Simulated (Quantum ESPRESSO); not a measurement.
Consider YN (Fm-3m).

```
Y N
1.0
     0.00000    2.43850    2.43850
     2.43850    0.00000    2.43850
     2.43850    2.43850    0.00000
Y N
1 1
Cartesian
  0.0000 0.0000 0.0000
  2.4385 2.4385 2.4385
```

Absorber: atom 2, with 6 Y at 2.44 Å (octahedral, site symmetry m-3m). Method: Quantum ESPRESSO XSpectra, PBE, excited-electron core hole (neutral cell), 12-atom cell with 6.0 Å between holes, 6×5×6 k points, dipole transitions, Lorentzian half width 0.3 eV up to 4 eV, rising linearly to 2.5 eV at 25 eV.

**Question.** What does the N K edge look like?

Main maxima up to 24 eV above the zero (height): 4.3 eV (2.25), 8.0 eV (1.68) and 23.1 eV (1.08). A K edge sees empty p states; the first features are N p mixed into the empty d states of the Y neighbours, and the broad ones above probably into the cations' higher empty bands. The total-energy difference is 402.83 eV. One term is added: -7.82 eV, since the hole is spin-paired here and a spin-polarised one costs that much less in the free atom (computed apart). The photon energy is then 395.01 eV. The functional leaves an error of a few eV in such absolute values.

The N K spectrum (energy from the energy zero of the input (xe0, at the border of filled and empty states); intensity scaled to a mean of 1 over the first 20 eV; the points at xe0, where the cut of filled states can leave a spike, are interpolated):

| E (eV) | intensity |
| --- | --- |
| -2.0 | 0.04 |
| -1.5 | 0.05 |
| -1.0 | 0.07 |
| -0.5 | 0.11 |
| 0.0 | 0.24 |
| 0.5 | 0.41 |
| 1.0 | 0.65 |
| 1.5 | 0.84 |
| 2.0 | 1.13 |
| 2.5 | 1.32 |
| 3.0 | 1.46 |
| 3.5 | 1.74 |
| 4.0 | 2.17 |
| 4.5 | 2.14 |
| 5.0 | 1.61 |
| 5.5 | 1.41 |
| 6.0 | 1.34 |
| 6.5 | 1.30 |
| 7.0 | 1.37 |
| 7.5 | 1.57 |
| 8.0 | 1.68 |
| 8.5 | 1.56 |
| 9.0 | 1.31 |
| 9.5 | 1.09 |
| 10.0 | 0.99 |
| 10.5 | 0.98 |
| 11.0 | 0.96 |
| 11.5 | 0.91 |
| 12.0 | 0.82 |
| 12.5 | 0.74 |
| 13.0 | 0.68 |
| 13.5 | 0.64 |
| 14.0 | 0.62 |
| 14.5 | 0.60 |
| 15.0 | 0.57 |
| 15.5 | 0.53 |
| 16.0 | 0.49 |
| 16.5 | 0.47 |
| 17.0 | 0.48 |
| 17.5 | 0.51 |
| 18.0 | 0.56 |
| 18.5 | 0.60 |
| 19.0 | 0.64 |
| 19.5 | 0.69 |
| 20.0 | 0.75 |
| 20.5 | 0.82 |
| 21.0 | 0.89 |
| 21.5 | 0.96 |
| 22.0 | 1.02 |
| 22.5 | 1.06 |
| 23.0 | 1.08 |
| 23.5 | 1.07 |
| 24.0 | 1.02 |
| 24.5 | 0.96 |
| 25.0 | 0.88 |
| 25.5 | 0.81 |
| 26.0 | 0.75 |
| 26.5 | 0.69 |
| 27.0 | 0.65 |
| 27.5 | 0.62 |
| 28.0 | 0.60 |
| 28.5 | 0.58 |
| 29.0 | 0.57 |
| 29.5 | 0.56 |
| 30.0 | 0.56 |
| 30.5 | 0.55 |
| 31.0 | 0.56 |
| 31.5 | 0.56 |
| 32.0 | 0.57 |

The holes are only 6.0 Å apart, so the shape is probably not converged with cell size; no larger cell was run here. The structure is a published determination, not relaxed.

Measured cost of the runs behind these results (PBE, YN, cutoff 46 Ry), on shared hosts:

| program | run | atoms | k-mesh | core hole | hardware | wall time |
| --- | --- | --- | --- | --- | --- | --- |
| Quantum ESPRESSO's pw.x | SCF | 2 | 9×9×9 | – | 4 MPI ranks of Intel Xeon 6975P-C (Granite Rapids) | 3.3 s |
| Quantum ESPRESSO's pw.x | SCF | 12 | 5×5×5 | XCH | 4 MPI ranks of Intel Xeon 6975P-C (Granite Rapids) | 68 s |
| Quantum ESPRESSO's xspectra.x | a stored spectrum broadened anew | 12 | 6×5×6 | XCH | 1 thread of Intel Xeon 6975P-C (Granite Rapids) | 4.5 s |

Each time is that of one step. Some steps read the files of earlier runs, which need not all be listed here.

[Banner, clock and machine lines of the logs are left out without a mark of their own.]

[Logs are printed without paths, hosts, clocks, repeated set-up lines and the standing remarks that a program may print on its own settings, such as how far it seeks lower states.]

[Hosts, paths, dates, database ids (printed as entryN), source tags and the programs' standing remarks are cut or masked in the printed files.]

[Lists of maxima count a maximum above −3 eV only where it reaches 4 % of the highest in the window and stands out from its surroundings by 2 % of it (1.5 % where it reaches 55 %); shoulders and weaker maxima are passed over, and of the rest the first, up to two pre-edge ones and the few strongest are named.]

[This study's Quantum ESPRESSO runs used version 7.5.]
